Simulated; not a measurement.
# A failed many-body run on SnS2 (P-3m1)

Aim: the G0W0 gap of SnS2 (P-3m1). The first input has a fault.

Program: an electronic-structure code. Level of theory: G0W0 on PBE, plane waves, PAW. Results are calculated unless marked as measured.

## 1. The structure

Symmetry: P-3m1, No. 164, trigonal system. Conventional cell: a = 3.646 Å, b = 3.646 Å, c = 5.893 Å, α = 90.00°, β = 90.00°, γ = 120.00°. Sn has 6 S at 2.58 Å nearest. Nearest to S lie 3 Sn at 2.58 Å. Farther neighbours and most contacts between anions are not listed.

Geometry: measured lattice cell, ions relaxed with PBE; the structure entry is the Materials Project's. The runs that relaxed it are not among those shown. The default PAW set here is soft_2. Its files were made with PBE.

## 2. First try

input.yaml reads:

```yaml
crystal:
  lattice:
    - [3.6456, 0.0, 0.0]
    - [-1.8228, 3.157182, 0.0]
    - [0.0, 0.0, 5.8934]
  atoms:
    - { symbol: Sn, position: [0.0, 0.0, 0.0] }
    - { symbol: S, position: [0.3333333333, 0.6666666667, 0.252241485] }
    - { symbol: S, position: [0.6666666667, 0.3333333333, 0.747758515] }
kpoints:
  mp_grid: { grid: [6, 6, 2] }
hamiltonian:
  xc: pbe
scf:
  occupations: { method: fixed }
gw:
  n_empty_bands: 110
  ecut_chi: 10
  qp_bands: [v2, c2]
  qp_kpoints: band_edges
  screening: { model: contour_deformation }
```

The run is started by

```console
dft run input.yaml --threads 3 --pin off --max-ram 92160MiB --backend cuda --events-out ev --progress --plain --runs-dir out --devices 1 --max-vram 13GiB
```

Numbers of over 12 decimals in the logs are rounded to 6 here.

The log of the run:

```text
GPUs: using 1 of 1 available (devices: 1).
Engine: dft, x86_64-unknown-linux-gnu
Pseudopotentials: kind: paw
Pseudopotential: Sn, paw, valence charge 14, recommended cutoff 420 eV (normal), Sn.paw
Pseudopotential: S, paw, valence charge 6, recommended cutoff 420 eV (normal), S.paw
Functional definition: PBE
  parameter kappa = 0.804
  parameter beta = 0.066725
  exchange = pbe_x(kappa = kappa, mu = beta*pi^2/3)
  correlation = pbe_c(beta = beta)
device memory: the entry about to start is reckoned to put 0.5 GiB on a device that reports 34.5 GiB free (of which the cap on the GPU budget leaves the run 13.0 GiB)
GPU FFT provider: cuFFT
GPU libraries: cuBLAS 13.8.2, cuFFT 12.4.0, cuSOLVER 12.3.4
Crystal: 3 atoms, lattice volume = 67.832 Å³
Basis set: ecut = 420 eV, 1315 PW (Γ)
Bands: 17, of which v1, the nominal top of the filled ones, is band 13 counted from 1 (12 counted from 0)
Symmetry: 12 space group operations
Space group: P-3m1 (ITA 164), of the structure as read, at distance tolerance 4.1e-5 Å
k-points: 14 of 72
Non-local potential: Sn, projectors of the file, l = 0: 2, l = 1: 2, l = 2: 2, l = 3: 2
Non-local potential: S, projectors of the file, l = 0: 2, l = 1: 2, l = 2: 2
PAW form: soft (Blöchl's): semilocal exchange-correlation on the pseudo side does not see the compensation charge
PAW one-centre angular grid: Sn, 590 points (default); XC on 64 Gauss nodes
PAW one-centre angular grid: S, 110 points (default); XC on 64 Gauss nodes
Initial density: superposition of atomic densities (neutral atoms: chi_scale 0, normalization atom), corrected by the library's trained network
Initial wavefunctions: pseudopotential atomic-orbital guess
GPU buffer pool allocated for 25000 grid points (all kernels)
GPU transforms: local potential and band sums: pruned to the plane-wave sphere, on 25×25×40
Functional: x = pbe(κ = 0.804, μ = 0.219515), c = pbe(β = 0.066725)
SCF iter   1: F=—  HF=-7829.414401 eV  |F-HF|=—  |Δ(HF+E_count)|=         —  Δρ=1.08e-3  dr2=6.30e-4  ethr=1.77e-3  ⟨swp⟩=5.0  Hψ=1124  notcnv=0  defer=24
preconditioner: auto → Resta (q_TF=auto, 2.325 Å⁻¹)  ε∞=3.1  [insulator: Δε(μ)=1.468 eV  Ē_g=16.036 eV  n_scr=22 (ndim 8)  ℏωp=23.0 eV  f_vac=0.022  ε∞_Penn≈3.1]
SCF iter   2: F=—  HF=-7829.413855 eV  |F-HF|=—  |Δ(HF+E_count)|=   5.46e-4  Δρ=5.80e-4  dr2=2.26e-4  ethr=2.42e-6  ⟨swp⟩=2.0  Hψ=562  notcnv=0  defer=26
SCF iter   3: F=—  HF=-7829.414029 eV  |F-HF|=—  |Δ(HF+E_count)|=   1.74e-4  Δρ=3.57e-4  dr2=5.80e-5  ethr=8.70e-7  ⟨swp⟩=2.0  Hψ=450  notcnv=0  defer=26
SCF iter   4: F=—  HF=-7829.413997 eV  |F-HF|=—  |Δ(HF+E_count)|=   3.21e-5  Δρ=1.45e-4  dr2=1.01e-5  ethr=2.23e-7  ⟨swp⟩=2.0  Hψ=326  notcnv=0  defer=25
SCF iter   5: F=—  HF=-7829.413995 eV  |F-HF|=—  |Δ(HF+E_count)|=   1.99e-6  Δρ=5.37e-5  dr2=3.02e-6  ethr=3.90e-8  ⟨swp⟩=2.0  Hψ=420  notcnv=0  defer=26
SCF iter   6: F=—  HF=-7829.413994 eV  |F-HF|=—  |Δ(HF+E_count)|=   8.99e-7  Δρ=2.34e-5  dr2=4.12e-7  ethr=1.16e-8  ⟨swp⟩=2.4  Hψ=347  notcnv=0  defer=26
SCF iter   7: F=-7829.413994 eV  HF=-7829.413994 eV  |F-HF|=1.52e-8  |Δ(HF+E_count)|=   1.38e-7  Δρ=5.10e-6  dr2=1.84e-8  ethr=3.85e-10  ⟨swp⟩=6.0  Hψ=980  notcnv=0
SCF 1 converged in 7 iterations: F = -7829.413994 eV  dr2 = 1.84e-8
[...]
device memory: the entry about to start is reckoned to put 0.6 GiB on a device that reports 33.9 GiB free (of which the cap on the GPU budget leaves the run 13.0 GiB)
NSCF: frozen V_eff on 14 k-points, pencils in batches of 32, up to order 68
[...]
device memory: the entry about to start is reckoned to put 2.5 GiB on a device that reports 31.0 GiB free (of which the cap on the GPU budget leaves the run 13.0 GiB)
NSCF: frozen V_eff on 14 k-points
G₀W₀ screening: q 1/14
[... further progress lines ...]
SCF converged after 7 iterations
Free energy (F): -7829.413994 eV
Harris-Foulkes:  -7829.413994 eV  (|F-HF|=1.52e-8)
Internal energy: -7829.413994 eV  (E = F + TS)
E sigma→0 (E₀):  -7829.413994 eV
Fermi energy:    6.523252 eV
--- Per-component energies (eV) ---
  E_band       = -118.137357
  E_kinetic    = 400.937776
  E_local      = -1575.115206  (includes V_loc(G=0)·N_el)
  E_nonlocal   = 27.055203
  E_hartree    = 836.480436
  E_xc         = -574.901232
  E_vxc        = -269.015905  (∫ρ·V_xc dr)
  E_paw        = -5343.259641  (= ΣΔE_a)
  E_vpaw       = -374.961473  (= ΣTr[D̂ρ^β])
  E_aug_tail   = 0.000003  (compensation charges beyond the density's cutoff)
  E_ewald      = -1600.611332
  E_smearing   = -0.000000  (= −TS)
  E_closure    = -0.000000  (closes the sum)
  Σ components = -7829.413994   (vs F -7829.413994, Δ=0.00e0)
--- Band table (eV; the first three rows and the last of 14) ---
  k-point 0: bands = [... 9 lower, 5.9449, 6.2053, 6.2053, 6.5233, 8.4550, 10.2352, 11.9967, 11.9967]
  k-point 1: bands = [... 9 lower, 5.8512, 5.8512, 6.3503, 6.3503, 9.6542, 10.3031, 11.7336, 11.7336]
  k-point 2: bands = [... 9 lower, 5.1672, 5.1880, 6.4356, 6.4910, 9.4009, 11.0285, 12.0246, 12.4517]
  k-point 13: bands = [... 9 lower, 2.4940, 2.9747, 6.1863, 6.1863, 9.5310, 11.8046, 11.8046, 13.5502]
--- G₀W₀: contour deformation, 6 samples at zero and on the imaginary axis and 1 off it, 72 q-points, 110 empty bands' worth ---
  eigenvalues of the whole cell's RPA ε∞ on this k-mesh (on a slab, of 1 + 4πα/V) = 6.3915, 9.6466, 9.6466; static W/v taken at q = 0 is 0.127582
  bands read: the sum over 123 bands ends inside a degenerate multiplet in 1 slot, whose members it reads at an even weight; the widest, k=0: bands 123 to 124 (counted from 1) at 1/2 each
  gw.qp_kpoints: band_edges: 12 of 14 stored k-points solved, in 1 pass; an edge of the gap read off the rows below is read off those points alone
    valence top: of the k-points left out ik 9 came nearest to being solved in a further pass, in band 13 (counted from 1, as in the quasiparticle table): it holds the edge there only if its correction is more favourable than any solved in that band by at least 0.679 eV; those differ by 0.232 eV
    conduction bottom: of the k-points left out ik 10 came nearest to being solved in a further pass, in band 14 (counted from 1, as in the quasiparticle table): it holds the edge there only if its correction is more favourable than any solved in that band by at least 0.683 eV; those differ by 0.286 eV
    ik  band        ε_KS         Σx   Σc(E_QP)       V_xc       Z   E_QP_lin       E_QP  E_QP is
     0    12      6.2053   -18.2744     2.4954   -15.8791  0.7923     6.3052     6.3054  root
     0    13      6.5233   -18.5565     2.8484   -15.7730  0.7874     6.5881     6.5882  root
     0    14      8.4550   -11.7042    -2.7720   -15.5570  0.8160     9.5523     9.5357  root
     0    15     10.2352    -7.8283    -3.4031   -12.1885  0.8180    11.2091    11.1922  root
     1    12      6.3503   -18.3556     2.4329   -16.0382  0.7952     6.4656     6.4658  root
     1    13      6.3503   -18.3556     2.4329   -16.0382  0.7952     6.4656     6.4658  root
     1    14      9.6542   -12.1832    -2.9853   -16.4262  0.8009    10.9484    10.9118  root
     1    15     10.3031    -8.1187    -3.4280   -12.5173  0.8154    11.2888    11.2736  root
     2    12      6.4356   -18.3344     2.4686   -15.9914  0.7956     6.5610     6.5613  root
     2    13      6.4910   -18.4339     2.7764   -15.7152  0.7878     6.5486     6.5486  root
     2    14      9.4009   -12.1043    -2.9333   -16.2688  0.8012    10.6631    10.6321  root
     2    15     11.0285    -8.1082    -3.5757   -12.7065  0.8063    12.0672    12.0511  root
     3    12      5.4436   -17.7903     2.7882   -15.0070  0.7771     5.4486     5.4486  root
     3    13      6.2762   -18.1847     2.5016   -15.7736  0.7927     6.3666     6.3668  root
[...]
12    15     13.3934    -9.1571    -4.2258   -14.6991  0.7849    14.7694    14.7097  root
    13    12      6.1863   -18.2801     2.7349   -15.5683  0.7856     6.2093     6.2093  root
    13    13      6.1863   -18.2801     2.7349   -15.5683  0.7856     6.2093     6.2093  root
    13    14      9.5310   -11.8281    -3.2169   -16.2975  0.7909    10.8235    10.7836  root
    13    15     11.8046    -7.6277    -3.7584   -12.3770  0.8047    12.8040    12.7954  root
```

Elapsed: 12 s, on 1 × NVIDIA H100 80GB HBM3 (shared by 6 runs) with 3 threads of AMD EPYC 7R13 (Zen 3), shared host; peak memory 1.1 GiB.

**What went wrong?**

The run ended normally, though the input holds a fault or crude settings.

The fault: screening cutoff of 10 eV. Nearly all local fields and short-range correlation are left out.

It printed a gap of 2.40 eV, which is an artefact of the settings.

## 3. A better input

Now the one-shot GW correction: screening in the RPA, then the self-energy of the levels asked for.

input.yaml: that of step 2 with these lines changed.

```diff
@@ -10,3 +10,3 @@
 kpoints:
-  mp_grid: { grid: [6, 6, 2] }
+  mp_grid: { grid: [6, 6, 4] }
 hamiltonian:
@@ -16,4 +16,4 @@
 gw:
-  n_empty_bands: 110
-  ecut_chi: 10
+  n_empty_bands: 202
+  ecut_chi: 120
   qp_bands: [v2, c2]
```

The log of the run:

```text
GPUs: using 1 of 1 available (devices: 1).
[...]
GPU FFT provider: cuFFT
GPU libraries: cuBLAS 13.8.2, cuFFT 12.4.0, cuSOLVER 12.3.4
Crystal: 3 atoms, lattice volume = 67.832 Å³
Basis set: ecut = 420 eV, 1315 PW (Γ)
Bands: 17, of which v1, the nominal top of the filled ones, is band 13 counted from 1 (12 counted from 0)
[... 1 set-up line as in the run before ...]
[...]
k-points: 24 of 144
[...]
GPU buffer pool allocated for 25000 grid points (all kernels)
[...]
SCF iter   1: F=—  HF=-7829.408955 eV  |F-HF|=—  |Δ(HF+E_count)|=         —  Δρ=1.10e-3  dr2=6.12e-4  ethr=1.77e-3  ⟨swp⟩=5.0  Hψ=1925  notcnv=0  defer=43
[...]
SCF iter   7: F=-7829.408598 eV  HF=-7829.408598 eV  |F-HF|=1.43e-8  |Δ(HF+E_count)|=   9.89e-8  Δρ=5.03e-6  dr2=1.80e-8  ethr=3.85e-10  ⟨swp⟩=6.7  Hψ=1771  notcnv=0
SCF 1 converged in 7 iterations: F = -7829.408598 eV  dr2 = 1.80e-8
[...]
0    12      6.2068   -18.2906     1.9483   -15.8787  0.7332     5.7384     5.7432  root
     0    13      6.5255   -18.4368     2.1353   -15.7734  0.7348     5.9918     5.9973  root
     0    14      8.4561   -11.7453    -3.5156   -15.5567  0.7801     8.7527     8.7518  root
     0    15     10.2356    -7.8060    -4.1450   -12.1892  0.7899    10.4745    10.4737  root
     1    12      6.2874   -18.3270     1.9039   -15.9604  0.7352     5.8202     5.8247  root
     1    13      6.2874   -18.3270     1.9039   -15.9604  0.7352     5.8202     5.8247  root
     1    14      9.1697   -12.2239    -3.5948   -16.1490  0.7686     9.5015     9.5000  root
     1    15     10.2753    -7.9555    -4.1634   -12.3630  0.7889    10.5203    10.5194  root
[...]
23    12      6.1881   -18.2315     2.1369   -15.5682  0.7312     5.6555     5.6618  root
    23    13      6.1881   -18.2315     2.1369   -15.5682  0.7312     5.6555     5.6618  root
    23    14      9.5320   -11.8486    -4.0087   -16.2970  0.7406     9.9774     9.9717  root
    23    15     11.8056    -7.6780    -4.3996   -12.3767  0.7817    12.1064    12.1047  root
[key lines of the parts left out:]
SCF converged after 7 iterations
Free energy (F): -7829.408598 eV
Fermi energy:    6.525450 eV
```

Run time: 42 s. Hardware: 1 × NVIDIA H100 80GB HBM3 (shared by 6 runs) with 3 threads; peak memory 1.4 GiB.

Numbers from this step:

```yaml
bands_summed: 215
rpa_eps_infinity_on_this_mesh_eigenvalues: 6.073, 8.598, 8.598
plane_waves_in_the_screening_matrix: 197
q_points_in_the_mesh: 144
g0w0_gap_on_the_mesh: 2.252 eV
k_of_the_valence_top: 0, 0, 0
k_of_the_conduction_bottom: 0, -0.5, 0.25
starting_gap_on_the_mesh: 1.453 eV
z_at_the_valence_top: 0.7348
z_at_the_conduction_bottom: 0.7726
least_direct_g0w0_gap_on_the_computed_points: 2.663 eV
```

The gap on the mesh goes from 1.45 eV to 2.25 eV, a correction of +0.80 eV. Between the two edge states, bare exchange in place of the xc potential would open the gap by 6.28 eV, and correlation takes back 5.48 eV.

## 4. Outcome

- first try: converged after 12 s
- better run: G0W0 gap on the mesh 2.25 eV (6×6×4 mesh, 202 empty bands, screening to 120 eV)

In words: The second run differs in: mesh, empty bands and screening cutoff (eV). Bands and cutoff are finite, so the gap is not at the basis limit. The miss can reach some tenths of an eV and take either sign; the mesh is an error of its own. The many-body steps are scalar-relativistic: spin-orbit coupling is not in them.

[Paths, hosts, dates, memory and timing lines, banners, echoed tables and standing remarks are left out of the program output.]

[Logs are printed without paths, hosts, clocks, repeated set-up lines and the standing remarks that a program may print on its own settings, such as how far it seeks lower states.]

[Runs of the session that timed out or met a known fault of the program may be left out.]

[Cells called generated may have been cut or substituted from an entry of the Crystallography Open Database or the Materials Project.]

[Hosts, paths, dates, database ids (printed as entryN), source tags and the programs' standing remarks are cut or masked in the printed files.]
